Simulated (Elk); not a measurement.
## AlP (F-43m): optical spectra by all-electron TDDFT kernels and BSE

Aim: the absorption spectrum of AlP (F-43m) from independent particles, RPA, two TDDFT kernels and the Bethe-Salpeter equation.

Program: Elk 11.2.3 (patched build). Level of theory: PBE with a scissors shift, linear response and BSE, all-electron APW+lo. Results are calculated unless marked as measured.

The database entry behind the starting cell differs from later determinations by our own check (0.1 to 0.3 % short, probably kX units), so it need not match the best structure at ambient conditions.

**1. The starting structure**

The structure is cubic, space group F-43m (No. 216). The conventional cell has a = 5.451 Å, b = 5.451 Å, c = 5.451 Å, α = 90.00°, β = 90.00°, γ = 90.00°. Nearest to Al lie 4 P at 2.36 Å. Nearest to P lie 4 Al at 2.36 Å. Farther neighbours are not listed.

The cell and positions come from the Crystallography Open Database and are kept as given unless a step says otherwise.

**2. Ground state**

Input file elk.in:

```
tasks
  0

xctype
  20

rgkmax
  8.5

gmaxvr
  18.0

lmaxapw
  10

lmaxo
  8

nxlo
  2

lorbcnd
  .true.

autolinengy
  .true.

tshift
  .false.

ngridk
  6 6 6

swidth
  0.0005

maxscl
  80

sppath
  './'

avec
  -0.0000000000 5.1504485527 5.1504485527
  5.1504485527 -0.0000000000 5.1504485527
  5.1504485527 5.1504485527 -0.0000000000

atoms
  2
  'Al.in'
  1
  0.0000000000 0.0000000000 0.0000000000
  'P.in'
  1
  0.2500000000 0.2500000000 0.2500000000
```

Command:

```console
OMP_NUM_THREADS=4 elk > log
```

Numbers of over 12 decimals in the logs are rounded to 6 here.

Log:

```text
┌─────────────────────────┐
│ Elk code version 11.2.3 │
└─────────────────────────┘

All units are atomic (Hartree, Bohr, etc.)

┌─────────────────────────────────────────────────┐
│ Ground-state run starting from atomic densities │
└─────────────────────────────────────────────────┘

Lattice vectors :
  -0.000000000       5.150448553       5.150448553
   5.150448553      -0.000000000       5.150448553
   5.150448553       5.150448553      -0.000000000

Reciprocal lattice vectors :
 -0.6099648645      0.6099648645      0.6099648645
  0.6099648645     -0.6099648645      0.6099648645
  0.6099648645      0.6099648645     -0.6099648645

Unit cell volume      :    273.2531367
Brillouin zone volume :   0.9077671220

Muffin-tin inner radius fraction :   0.1000000000E-01

Nuclei treated as point charges

Species : 1 (Al)
 parameters loaded from : Al.in
 name : aluminium
 nuclear charge    :   -13.00000000
 electronic charge :    13.00000000
 atomic mass :    49184.33496
 muffin-tin radius :    2.200000000
 number of radial points in muffin-tin :    793
 inner part over the whole radius :   0.9821194981E-02
 number on inner part of muffin-tin    :    552
 approximate nuclear radius :   0.5839653600E-04
 number of mesh points to nuclear radius :    244
 atomic positions (lattice), magnetic fields (Cartesian) :
  1 :   0.00000000  0.00000000  0.00000000    0.00000000  0.00000000  0.00000000

Species : 2 (P)
 parameters loaded from : P.in
 name : phosphorus
 nuclear charge    :   -15.00000000
 electronic charge :    15.00000000
 atomic mass :    56461.71230
 muffin-tin radius :    2.200000000
 number of radial points in muffin-tin :    793
 inner part over the whole radius :   0.9987340520E-02
 number on inner part of muffin-tin    :    554
 approximate nuclear radius :   0.6081821256E-04
 number of mesh points to nuclear radius :    248
 atomic positions (lattice), magnetic fields (Cartesian) :
  1 :   0.25000000  0.25000000  0.25000000    0.00000000  0.00000000  0.00000000

Total number of atoms per unit cell :    2
Total muffin-tin volume :    89.20447620
 ratio of muffin-tin to unit cell volume :   0.3264536221

Spin treatment :
 spin-unpolarised

Number of Bravais lattice symmetries :   48
Number of crystal symmetries         :   24
Crystal has no inversion symmetry
Complex Hermitian eigensolver will be used

k-point grid :      6     6     6
k-point offset :    0.000000000       0.000000000       0.000000000
k-point set is reduced with full crystal symmetry group
Total number of k-points :       22

Muffin-tin radius times maximum |G+k| :    8.500000000
 using average radius
Maximum |G+k| for APW functions       :    3.863636364
Maximum (1/2)|G+k|²                   :    7.463842975
Maximum |G| for potential and density :    18.00000000
Constant for pseudocharge density :   10
 order of it for each species :   17  17
[...]
core electron kinetic       :      515.61533194261
 Coulomb                     :     -1130.5446190406
 Coulomb potential           :     -852.36187381707
 nuclear-nuclear             :     -102.86437500668
 electron-nuclear            :     -1205.0687989064
 Hartree                     :      177.38855487244
 Madelung                    :     -704.36368213210
 xc potential                :     -57.562250579216
 exchange                    :     -40.860459835459
 correlation                 :     -1.085212
 electron entropic           :    -0.10217518959660E-11
 total energy                :     -585.28905455866

Difference between fixed linearisation and Fermi energies (dlefe) :  -0.1649271978

Density of states at Fermi energy :   0.1999314570E-06
 (states/Hartree/unit cell)

Estimated indirect band gap :   0.8486207350E-01
 from k-point 1 to k-point 16
Estimated direct band gap   :   0.1390015467
 at k-point 1

Charges :
 core                        :    14.00000000
 valence                     :    14.00000000
 interstitial                :    3.098949415
 muffin-tins (core leakage)
  species : 1 (Al)
   atom 1                    :    11.20478731     (  0.4874157011E-03)
  species : 2 (P)
   atom 1                    :    13.69626328     (  0.3118183082E-03)
 total in muffin-tins        :    24.90105059
 total calculated charge     :    27.99925632
 total charge                :    28.00000000
 error                       :   0.7436789401E-03

[... loops left out ...]

┌──────────────────┐
│ Loop number : 14 │
└──────────────────┘

Energies :
 Fermi                       :     0.171119
 sum of occupied eigenvalues :     -319.76579560329
 electron kinetic            :      586.72102929055
 core electron kinetic       :      515.32602943758
 Coulomb                     :     -1129.8191184196
 Coulomb potential           :     -852.41279148691
 nuclear-nuclear             :     -102.86437500668
 electron-nuclear            :     -1203.5028275600
 Hartree                     :      176.54808414703
 Madelung                    :     -703.61272267619
 xc potential                :     -54.074033406922
 exchange                    :     -40.780991035160
 correlation                 :     -1.088095
 electron entropic           :    -0.10217828636643E-11
 total energy                :     -584.96717552617

Difference between fixed linearisation and Fermi energies (dlefe) :  -0.1707008947

Density of states at Fermi energy :   0.1999313514E-06
 (states/Hartree/unit cell)

Estimated indirect band gap :   0.5768921245E-01
 from k-point 1 to k-point 16
Estimated direct band gap   :   0.1228984684
 at k-point 1

Charges :
 core                        :    14.00000000
 valence                     :    14.00000000
 interstitial                :    3.218290922
 muffin-tins (core leakage)
  species : 1 (Al)
   atom 1                    :    11.28313618     (  0.4727431714E-03)
  species : 2 (P)
   atom 1                    :    13.49857289     (  0.3188959783E-03)
 total in muffin-tins        :    24.78170908
 total calculated charge     :    27.99925505
 total charge                :    28.00000000
 error                       :   0.7449465891E-03

┌──────────────────────────────┐
│ Self-consistent loop stopped │
└──────────────────────────────┘

Warning : core states of species 1 leak from the muffin-tin :   0.4727431714E-03

Warning : core states of species 2 leak from the muffin-tin :   0.3188959783E-03

Wrote STATE.OUT
```

Wall time 12 s (4 threads of Arm Neoverse V2, shared host); peak memory 0.14 GiB.

Gap 1.57 eV, least direct gap 3.34 eV on this mesh.

**3. TB09 potential**

The TB09 potential is fitted to give wider gaps than a GGA at the cost of a density functional; the difference of the two least direct gaps sets the scissors shift.

Edit elk.in of step 2 so:

```diff
@@ -4,3 +4,3 @@
 xctype
-  20
+  100 208 12
 
@@ -18,9 +18,3 @@
 
-nxlo
-  2
-
 lorbcnd
-  .true.
-
-autolinengy
   .true.
@@ -37,3 +31,12 @@
 maxscl
-  80
+  35
+
+mixtype
+  3
+
+epspot
+  1.e-5
+
+epsengy
+  1.0
```

Command:

```console
OMP_NUM_THREADS=4 elk > log
```

Log:

```text
┌─────────────────────────┐
│ Elk code version 11.2.3 │
└─────────────────────────┘

All units are atomic (Hartree, Bohr, etc.)

┌─────────────────────────────────────────────────┐
│ Ground-state run starting from atomic densities │
└─────────────────────────────────────────────────┘

Lattice vectors :
  -0.000000000       5.150448553       5.150448553
   5.150448553      -0.000000000       5.150448553
   5.150448553       5.150448553      -0.000000000

Reciprocal lattice vectors :
 -0.6099648645      0.6099648645      0.6099648645
[...]
species : 2 (P)
   atom 1                    :    13.55303804     (  0.2883634375E-03)
 total in muffin-tins        :    24.79519697
 total calculated charge     :    27.99940593
 total charge                :    28.00000000
 error                       :   0.5940748381E-03

Tran-Blaha '09 constant c :    1.164416916

┌──────────────────────────────┐
│ Self-consistent loop stopped │
└──────────────────────────────┘

Warning : core states of species 1 leak from the muffin-tin :   0.3829817979E-03

Warning : core states of species 2 leak from the muffin-tin :   0.2883634375E-03

Wrote STATE.OUT
[key lines of the parts left out:]
total energy                :     -542.96981634042
```

Wall time 36 s (4 threads); peak memory 0.15 GiB.

Gap 2.38 eV, least direct gap 4.32 eV on this mesh. The potential's own target was not met, but the gap had settled. The shift taken is 0.976 eV.

**4. Shifted mesh for spectra**

Spectra converge faster on a mesh shifted off the symmetry points, so the states are solved again there.

Edit elk.in of step 3 so:

```diff
@@ -4,3 +4,3 @@
 xctype
-  100 208 12
+  20
 
@@ -18,3 +18,9 @@
 
+nxlo
+  2
+
 lorbcnd
+  .true.
+
+autolinengy
   .true.
@@ -25,3 +31,3 @@
 ngridk
-  6 6 6
+  4 4 4
 
@@ -31,12 +37,9 @@
 maxscl
-  35
+  80
 
-mixtype
-  3
+vkloff
+  0.05 0.15 0.25
 
-epspot
-  1.e-5
-
-epsengy
-  1.0
+nempty
+  10
```

Command:

```console
OMP_NUM_THREADS=4 elk > log
```

Log:

```text
┌─────────────────────────┐
│ Elk code version 11.2.3 │
└─────────────────────────┘

All units are atomic (Hartree, Bohr, etc.)

┌─────────────────────────────────────────────────┐
│ Ground-state run starting from atomic densities │
└─────────────────────────────────────────────────┘

Lattice vectors :
  -0.000000000       5.150448553       5.150448553
   5.150448553      -0.000000000       5.150448553
   5.150448553       5.150448553      -0.000000000

Reciprocal lattice vectors :
 -0.6099648645      0.6099648645      0.6099648645
[...]
species : 1 (Al)
   atom 1                    :    11.28241406     (  0.4726288839E-03)
  species : 2 (P)
   atom 1                    :    13.50320934     (  0.3191428777E-03)
 total in muffin-tins        :    24.78562340
 total calculated charge     :    27.99925278
 total charge                :    28.00000000
 error                       :   0.7472164663E-03

┌──────────────────────────────┐
│ Self-consistent loop stopped │
└──────────────────────────────┘

Warning : core states of species 1 leak from the muffin-tin :   0.4726288839E-03

Warning : core states of species 2 leak from the muffin-tin :   0.3191428777E-03

Wrote STATE.OUT
[key lines of the parts left out:]
total energy                :     -584.96548558556
```

The job ended after 28 s (4 threads; peak memory 0.16 GiB).

Gap 1.68 eV, least direct gap 3.59 eV on this mesh.

**5. Independent particles**

The simplest spectrum: a sum over transitions, no local fields.

Edit elk.in of step 4 so:

```diff
@@ -1,3 +1,4 @@
 tasks
-  0
+  120
+  121
 
@@ -33,8 +34,2 @@
 
-swidth
-  0.0005
-
-maxscl
-  80
-
 vkloff
@@ -44,2 +39,20 @@
   10
+
+swidth
+  0.00551
+
+scissor
+  0.03585
+
+gmaxrf
+  2.5
+
+wplot
+  266 100 0
+  0.0 0.4895
+
+optcomp
+  1 1
+  2 2
+  3 3
```

Command:

```console
OMP_NUM_THREADS=4 elk > log
```

Log:

```text
┌─────────────────────────────────┐
│ Elk code version 11.2.3 started │
└─────────────────────────────────┘

Info(readinput): the functional depends on the density's gradient
 muffin-tin radial points multiplied by    2.00000
 (not where nrmtscf is given)

┌────────────────────┐
│ Current task : 120 │
└────────────────────┘

Info(genpmat): 1 of 64 k-points
Info(genpmat): 2 of 64 k-points
[... further progress lines ...]

Info(writepmat):
 momentum matrix elements written to file PMAT.OUT

┌────────────────────┐
│ Current task : 121 │
└────────────────────┘
Info(dielectric): 1 of 64 k-points
Info(dielectric): 4 of 64 k-points
[... further progress lines ...]

Info(dielectric):
 dielectric tensor written to EPSILON_ij.OUT
 optical conductivity written to SIGMA_ij.OUT
 for components
  i = 1, j = 1
  i = 2, j = 2
  i = 3, j = 3

┌──────────────────┐
│ Elk code stopped │
└──────────────────┘
```

Run time: 1.1 s. Hardware: 4 threads; peak memory 0.11 GiB; 3.5 s of CPU time.

ε(0) = 8.83, tallest peak 36.7 at 5.51 eV.

**6. RPA with local fields**

Local fields come in through the Hartree kernel.

Edit elk.in of step 5 so:

```diff
@@ -1,4 +1,3 @@
 tasks
-  120
-  121
+  320
 
@@ -47,3 +46,3 @@
 gmaxrf
-  2.5
+  1.5
 
@@ -57,2 +56,5 @@
   3 3
+
+fxctype
+  1
```

Command:

```console
OMP_NUM_THREADS=4 elk > log
```

Log:

```text
┌─────────────────────────────────┐
│ Elk code version 11.2.3 started │
└─────────────────────────────────┘

Info(readinput): the functional depends on the density's gradient
 muffin-tin radial points multiplied by    2.00000
 (not where nrmtscf is given)

┌────────────────────┐
│ Current task : 320 │
└────────────────────┘
Info(tddftlr): 1 of 64 k-points
Info(tddftlr): 3 of 64 k-points
[... further progress lines ...]

Info(tddftlr):
 Dielectric tensor written to EPSILON_TDDFT_ij.OUT
 Inverse written to EPSINV_TDDFT_ij.OUT
 Macroscopic part written to EPSM_TDDFT_ij.OUT
 for components
  i = 1, j = 1
  i = 2, j = 2
  i = 3, j = 3

 Faraday angle parameters Δδ and Δβ written to FARADAY.OUT
 MOKE Kerr angle written to KERR_TDDFT.OUT
 Magnetic linear dichroism (MLD) spectrum written to MLD.OUT

 Note that the q-vector is zero and therefore the head of the
 tensor is a 3 × 3 matrix and the wings are 3 × ngrf matrices

┌──────────────────┐
│ Elk code stopped │
└──────────────────┘
```

Run time: 2.4 s. Hardware: 4 threads; peak memory 0.12 GiB; 8.7 s of CPU time.

ε(0) = 8.03, tallest peak 29.4 at 5.56 eV.

**7. Bootstrap kernel**

The bootstrap kernel is long-ranged and tied to the screening, and can bind an exciton.

Edit elk.in of step 6 so:

```diff
@@ -58,3 +58,3 @@
 fxctype
-  1
+  210
```

Command:

```console
OMP_NUM_THREADS=4 elk > log
```

Log:

```text
┌─────────────────────────────────┐
│ Elk code version 11.2.3 started │
└─────────────────────────────────┘

Info(readinput): the functional depends on the density's gradient
 muffin-tin radial points multiplied by    2.00000
 (not where nrmtscf is given)

┌────────────────────┐
│ Current task : 320 │
└────────────────────┘
Info(tddftlr): 1 of 64 k-points
Info(tddftlr): 2 of 64 k-points
[... further progress lines ...]
Info(tddftlr): done 10 bootstrap iterations
 head of matrix v⁻¹⸍² f_xc v⁻¹⸍² :   0.1008010291
  multiplied by -4π gives α :   -1.266703090

Info(tddftlr):
 Dielectric tensor written to EPSILON_TDDFT_ij.OUT
 Inverse written to EPSINV_TDDFT_ij.OUT
 Macroscopic part written to EPSM_TDDFT_ij.OUT
 for components
  i = 1, j = 1
  i = 2, j = 2
  i = 3, j = 3

 Faraday angle parameters Δδ and Δβ written to FARADAY.OUT
 MOKE Kerr angle written to KERR_TDDFT.OUT
 Magnetic linear dichroism (MLD) spectrum written to MLD.OUT

 Note that the q-vector is zero and therefore the head of the
 tensor is a 3 × 3 matrix and the wings are 3 × ngrf matrices

┌──────────────────┐
│ Elk code stopped │
└──────────────────┘
```

Wall time 2.4 s (4 threads); peak memory 0.12 GiB; 8.7 s of CPU time.

ε(0) = 8.75, tallest peak 38.3 at 4.76 eV.

**8. Adiabatic LDA kernel**

A local kernel lacks the 1/q² term that binds excitons in a solid.

Edit elk.in of step 7 so:

```diff
@@ -58,3 +58,3 @@
 fxctype
-  210
+  3
```

Command:

```console
OMP_NUM_THREADS=4 elk > log
```

Log:

```text
┌─────────────────────────────────┐
│ Elk code version 11.2.3 started │
└─────────────────────────────────┘

Info(readinput): the functional depends on the density's gradient
 muffin-tin radial points multiplied by    2.00000
 (not where nrmtscf is given)

┌────────────────────┐
│ Current task : 320 │
└────────────────────┘
Info(tddftlr): 1 of 64 k-points
Info(tddftlr): 2 of 64 k-points
[... further progress lines ...]

Info(tddftlr):
 Dielectric tensor written to EPSILON_TDDFT_ij.OUT
 Inverse written to EPSINV_TDDFT_ij.OUT
 Macroscopic part written to EPSM_TDDFT_ij.OUT
 for components
  i = 1, j = 1
  i = 2, j = 2
  i = 3, j = 3

 Faraday angle parameters Δδ and Δβ written to FARADAY.OUT
 MOKE Kerr angle written to KERR_TDDFT.OUT
 Magnetic linear dichroism (MLD) spectrum written to MLD.OUT

 Note that the q-vector is zero and therefore the head of the
 tensor is a 3 × 3 matrix and the wings are 3 × ngrf matrices

┌──────────────────┐
│ Elk code stopped │
└──────────────────┘
```

Wall time 3.4 s (4 threads); peak memory 0.12 GiB.

ε(0) = 8.21, tallest peak 30.9 at 5.56 eV.

**9. Inverse dielectric matrix**

The static inverse dielectric matrix screens the electron-hole attraction in the next steps.

Edit elk.in of step 8 so:

```diff
@@ -1,3 +1,3 @@
 tasks
-  320
+  180
 
@@ -46,3 +46,3 @@
 gmaxrf
-  1.5
+  2.5
 
@@ -56,5 +56,2 @@
   3 3
-
-fxctype
-  3
```

Command:

```console
OMP_NUM_THREADS=4 elk > log
```

Log:

```text
┌─────────────────────────────────┐
│ Elk code version 11.2.3 started │
└─────────────────────────────────┘

Info(readinput): the functional depends on the density's gradient
 muffin-tin radial points multiplied by    2.00000
 (not where nrmtscf is given)

┌────────────────────┐
│ Current task : 180 │
└────────────────────┘

Info(epsinv): 1 of 10 q-points
Info(epsinv): 2 of 10 q-points
[... further progress lines ...]

Info(writeepsinv):
 inverse RPA dielectric function, ϵ⁻¹(G,G',q,w), written to EPSINV.OUT

┌──────────────────┐
│ Elk code stopped │
└──────────────────┘
```

Elapsed: 31 s, on 4 threads; peak memory 0.12 GiB.

**10. BSE**

Light makes an electron and a hole together. The Bethe-Salpeter equation adds their screened attraction and their exchange, in a window of bands around the gap.

Edit elk.in of step 9 so:

```diff
@@ -1,3 +1,5 @@
 tasks
-  180
+  185
+  186
+  187
 
@@ -57,2 +59,8 @@
 
+nvbse
+  3
+
+ncbse
+  3
+
 sppath
```

Command:

```console
OMP_NUM_THREADS=4 elk > log
```

Log:

```text
┌─────────────────────────────────┐
│ Elk code version 11.2.3 started │
└─────────────────────────────────┘

Info(readinput): the functional depends on the density's gradient
 muffin-tin radial points multiplied by    2.00000
 (not where nrmtscf is given)

┌────────────────────┐
│ Current task : 185 │
└────────────────────┘

Info(writehmlbse): setting up BSE Hamiltonian matrix
Info(hmlxbse): 1 of 64 k-points
Info(hmlxbse): 2 of 64 k-points
[... further progress lines ...]

Info(writehmlbse): BSE Hamiltonian matrix written to HMLBSE.OUT

┌────────────────────┐
│ Current task : 186 │
└────────────────────┘
Info(writeevbse): diagonalising the BSE Hamiltonian matrix

Info(writeevbse):
 BSE eigenvectors and eigenvalues written to EVBSE.OUT
 BSE eigenvalues written to EIGVAL_BSE.OUT

┌────────────────────┐
│ Current task : 187 │
└────────────────────┘

Info(dielectric_bse):
 dielectric tensor written to EPSILON_BSE_ij.OUT
 for components
  i = 1, j = 1
  i = 2, j = 2
  i = 3, j = 3

┌──────────────────┐
│ Elk code stopped │
└──────────────────┘
```

Run time: 27 s. Hardware: 4 threads; peak memory 0.13 GiB; 2 min of CPU time.

ε(0) = 9.57, tallest peak 49.1 at 4.21 eV; lowest state 4.154 eV.

Broadening 0.15 eV; scissors 0.98 eV from TB09; shifted mesh; transition window only; mean of xx, yy and zz. Limits: finite bands, cutoff and mesh; coarse k mesh; exciton not shown settled in the k mesh. Table of ε₂, BSE by photon energy; read off at these points:

```
photon energy (eV)  ε₂, BSE
             0.000        0
             0.250   0.0291
             0.500   0.0593
             0.750   0.0918
             1.000    0.128
             1.250    0.170
             1.500    0.219
             1.750    0.281
             2.000    0.360
             2.250    0.464
             2.500    0.611
             2.750    0.827
             3.000     1.17
             3.250     1.78
             3.500     3.02
             3.750     6.38
             4.000     21.1
             4.206     49.0
             4.250     47.7
             4.500     31.9
             4.750     22.9
             5.000     23.1
             5.250     18.2
             5.500     9.73
             5.750     6.02
             6.000     7.15
             6.250     9.59
             6.500     7.18
             6.750     4.17
             7.000     2.41
             7.250     2.51
             7.500     3.08
             7.750     3.14
             8.000     2.76
             8.250     2.63
             8.500     2.58
             8.750     2.43
             9.000     2.29
             9.250     1.89
             9.500     1.53
             9.750     1.57
            10.000     1.25
            10.250    0.989
            10.500    0.792
            10.750    0.651
            11.000    0.584
            11.250    0.501
            11.500    0.377
            11.750    0.252
            12.000    0.212
            12.250    0.178
            12.500    0.135
            12.750    0.102
            13.000   0.0954
            13.250    0.112
```

(Continued in part 2 of 2.)

[Paths, hosts, dates, memory and timing lines, banners, echoed tables and standing remarks are left out of the program output.]

[Logs are printed without paths, hosts, clocks, repeated set-up lines and the standing remarks that a program may print on its own settings, such as how far it seeks lower states.]

[Runs of the session that timed out or met a known fault of the program may be left out.]

[Hosts, paths, dates, database ids (printed as entryN), source tags and the programs' standing remarks are cut or masked in the printed files.]
